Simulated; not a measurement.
# GdAlGe: which magnetic order is lowest, part 2 of 2

Wanted: the moments of GdAlGe and the energy of each order that was tried.

Plane-wave spin-polarised DFT; first run at PBEsol with U = 6 eV on Gd f; each input names its own settings.

So far, largest site moment (μB): step 2 (start 1: ferro ++) 7.06; step 3 (run 2 (antiferro +−)) 7.09.

In doubt: couplings from runs with rigid moments are approximate, which bears on exchange couplings and what follows from them.

## (4) Start 3: antiferro q=(0,1/2,0) +−−+ (continued)

Level of this step: PBEsol with U = 6 eV on Gd f; plane-wave spin-polarised DFT, collinear, default PAW files, self-consistent single point.

Site moment by atom:

| atom | site moment (μB) |
| --- | --- |
| Gd1 | 7.09 |
| Gd2 | -7.09 |
| Gd3 | -7.09 |
| Gd4 | 7.09 |
| Al5 | 0.00 |
| Al6 | 0.00 |
| Al7 | 0.00 |
| Al8 | 0.00 |
| Ge9 | 0.01 |
| Ge10 | -0.01 |
| Ge11 | -0.01 |
| Ge12 | 0.01 |

The run ends antiferromagnetic, with moments up to 7.09 μB, 2.86 meV an atom below the first run in free energy.

## (5) Run 4 (antiferro q=(1/2,1/2,1/2) +−+−)

The density is converged from the given moments; the state reached depends on that start.

This order needs a doubled cell of 12 atoms.

This run holds the same structure in another cell (a 5.661 → 11.323 Å, b 11.323 → 4.049 Å, c 5.790 → 8.098 Å, α 90.0 → 75.5°, β 90.0 → 45.6°, γ 138.1 → 69.0°).

Contents of input.yaml:

```yaml
crystal:
  lattice:
    - [4.04943084, -10.57395872, 0.0]
    - [4.04943084, 0.0, 0.0]
    - [2.02471542, -5.28697936, 5.78967758]
  atoms:
    - { symbol: Gd, position: [0.81431233, 0.31068767, 0.75], spin: 7.0 }
    - { symbol: Gd, position: [0.31431233, 0.31068767, 0.75], spin: -7.0 }
    - { symbol: Gd, position: [0.68568767, 0.68931233, 0.25], spin: 7.0 }
    - { symbol: Gd, position: [0.18568767, 0.68931233, 0.25], spin: -7.0 }
    - { symbol: Al, position: [0.0, 0.0, 0.0] }
    - { symbol: Al, position: [0.5, 0.0, 0.0] }
    - { symbol: Al, position: [0.75, 0.0, 0.5] }
    - { symbol: Al, position: [0.25, 0.0, 0.5] }
    - { symbol: Ge, position: [0.52058462, 0.60441538, 0.75] }
    - { symbol: Ge, position: [0.02058462, 0.60441538, 0.75] }
    - { symbol: Ge, position: [0.97941538, 0.39558462, 0.25] }
    - { symbol: Ge, position: [0.47941538, 0.39558462, 0.25] }
magnetization:
  spin_polarized: true
kpoints:
  mp_grid: { grid: [5, 10, 10] }
hamiltonian:
  xc: pbesol
  hubbard:
    sites: [{ species: Gd, l: f, u_eff: 6.0 }]
    projectors: ortho-atomic
scf:
  occupations: { method: fermi_dirac, width: 0.1 }
  lower_state_search: "off"
checkpoint:
  write: ground.run
  compress: false
  write_wavefunctions: false
  write_every: 100000
```

The run is started by

```console
$ dft run input.yaml --threads 4 --pin off --max-ram 8192MiB --backend cpu --events-out ev --progress --plain --runs-dir out
```

Numbers of over 12 decimals in the logs are rounded to 6 here.

What it wrote:

```text
[...]
Crystal: 12 atoms, lattice volume = 247.905 Å³
Basis set: ecut = 420 eV, 4869 PW (Γ)
Bands: 101, of which v1, the nominal top of the filled ones, is band 70 counted from 1 (69 counted from 0)
Symmetry: 4 space group operations
[...]
k-points: 141 of 500
[...]
Starting moments: Σ|m| = 28 μB on 4 of 12 sites
[...]
Free energy (F): -56031.826228 eV
[...]
Internal energy: -56031.713528 eV  (E = F + TS)
E sigma→0 (E₀):  -56031.769878 eV
Entropy (-TS):   -0.112700 eV (-9.392 meV/atom)
Fermi energy:    11.955213 eV
[...]
Occupation matrices written to <dir>
[key lines of the parts left out:]
SCF converged after 17 iterations
Magnetization: 0.0000 μB (70.0000 up, 70.0000 down)
```

The job ended after 3.1 min (4 threads of Intel Xeon Platinum 8259CL at 2.50GHz (Skylake/Cascade Lake), shared host; peak memory 5.2 GiB; 11 min of CPU time).

The run ends antiferromagnetic, with moments up to 7.09 μB, 2.93 meV an atom below the first run in free energy.

## (6) The states side by side

Lowest of the starts tried; no proof of the ground state. Ranking, by row:

| typed order | final state | order kept | energy over the lowest (meV an atom) | energy (meV a magnetic atom) | largest moment (μB) | net moment (μB a cell) | atoms |
| --- | --- | --- | --- | --- | --- | --- | --- |
| antiferro q=(1/2,1/2,1/2) +-+- | antiferromagnetic | yes | 0 | 0 | 7.088 | 0 | 12 |
| antiferro q=(0,1/2,0) +--+ | antiferromagnetic | yes | 0.071 | 0.214 | 7.088 | 0 | 12 |
| antiferro +- | antiferromagnetic | yes | 0.302 | 0.905 | 7.089 | 0 | 6 |
| ferro ++ | ferromagnetic | yes | 2.934 | 8.803 | 7.06 | 14.21 | 6 |

## (7) Against a Heisenberg model

Couplings from a run on the lowest state (rigid moments), the nearest shells, then any above a tenth of the largest J:

| pair | distance (Å) | mean J (meV) | range within the shell (meV) |
| --- | --- | --- | --- |
| Gd–Gd | 3.76 | -0.0684 | 0.29 |
| Gd–Gd | 4.05 | -0.609 | 0 |
| Gd–Gd | 4.94 | -0.101 | 0.027 |
| Gd–Gd | 5.66 | -0.199 | 0 |
| Gd–Gd | 5.79 | -0.396 | 0 |
| Gd–Gd | 6.39 | -0.397 | 0 |
| Gd–Gd | 6.85 | -0.113 | 0 |
| Gd–Gd | 7.07 | 0.0140 | 0 |
| Gd–Gd | 8.05 | -0.222 | 0 |
| Gd–Gd | 8.10 | -0.0455 | 0.074 |
| Gd–Gd | 8.24 | -0.101 | 0 |
| Gd–Gd | 9.56 | -0.167 | 0.0097 |

With E = −Σ J e·e over ordered pairs, summed pair by pair out to 11.32 Å, the orders cost (meV a magnetic atom):

| typed order | self-consistent | from the couplings |
| --- | --- | --- |
| antiferro q=(1/2,1/2,1/2) +-+- | 0.0 | 0.0 |
| antiferro q=(0,1/2,0) +--+ | 0.2 | 1.5 |
| antiferro +- | 0.9 | 2.1 |
| ferro ++ | 8.8 | 8.5 |

## (8) What came out

```
lowest state found                : antiferromagnetic (typed antiferro q=(1/2,1/2,1/2) +−+−)
largest site moment in that state : 7.09 μB
net moment a cell in that state   : 0 μB
next state                        : antiferromagnetic, 0.214 meV a magnetic atom higher
```

What this shows: Of the runs that finished, the antiferromagnetic state from the start «antiferro q=(1/2,1/2,1/2) +−+−» lies lowest, with moments up to 7.09 μB, 0.21 meV a magnetic atom below the next, another antiferromagnetic state. The two lowest states lie so close that the mesh, the functional or spin–orbit coupling could swap them. The moments on Gd change by no more than 1 % between the orders, so they keep their size. A coupling run on the lowest state with moments reads a negative rotation (-8.2 meV a cell at q = (0.40, 0.40, -0.40) of its cell, a point of a coarse mesh), so another order, collinear or not, may lie lower; for orders in the ranking the self-consistent energies outweigh this reading. The couplings rank the orders as the self-consistent runs do; the largest miss is 1.28 meV, on an order at 0.214 meV. These are free energies at a smearing of 0.1 eV; extrapolated to zero width the step to the next state is 0.456 meV a magnetic atom.

To bear in mind: The k meshes of the cells are not all equivalent, which blurs small differences. Only free energies at a smearing of 0.1 eV are compared; with states at the Fermi level the differences shift at zero width. Only 4 distinct end states were reached, which is no proof of the ground state: further patterns and wavevectors are not in the ranking. The cell is a computed entry of a database, at its computed volume; whether it is the phase that this substance takes at low temperature was not checked, so the results belong to this structure alone. The program's own search for lower states was off in the run that this rests on. The 4f shell is half filled, so it carries no orbital moment to first order.

[Logs and program files are shortened in this print: banners, set-up blocks, solver, clock and traceback lines can be left out without a mark of their own.]

[Logs are printed without paths, hosts, clocks, repeated set-up lines and the standing remarks that a program may print on its own settings, such as how far it seeks lower states.]

[Hosts, paths, dates, database ids (printed as entryN), source tags and the programs' standing remarks are cut or masked in the printed files.]

[Where a cell is said to come from a database of computed structures, the database is the Materials Project.]
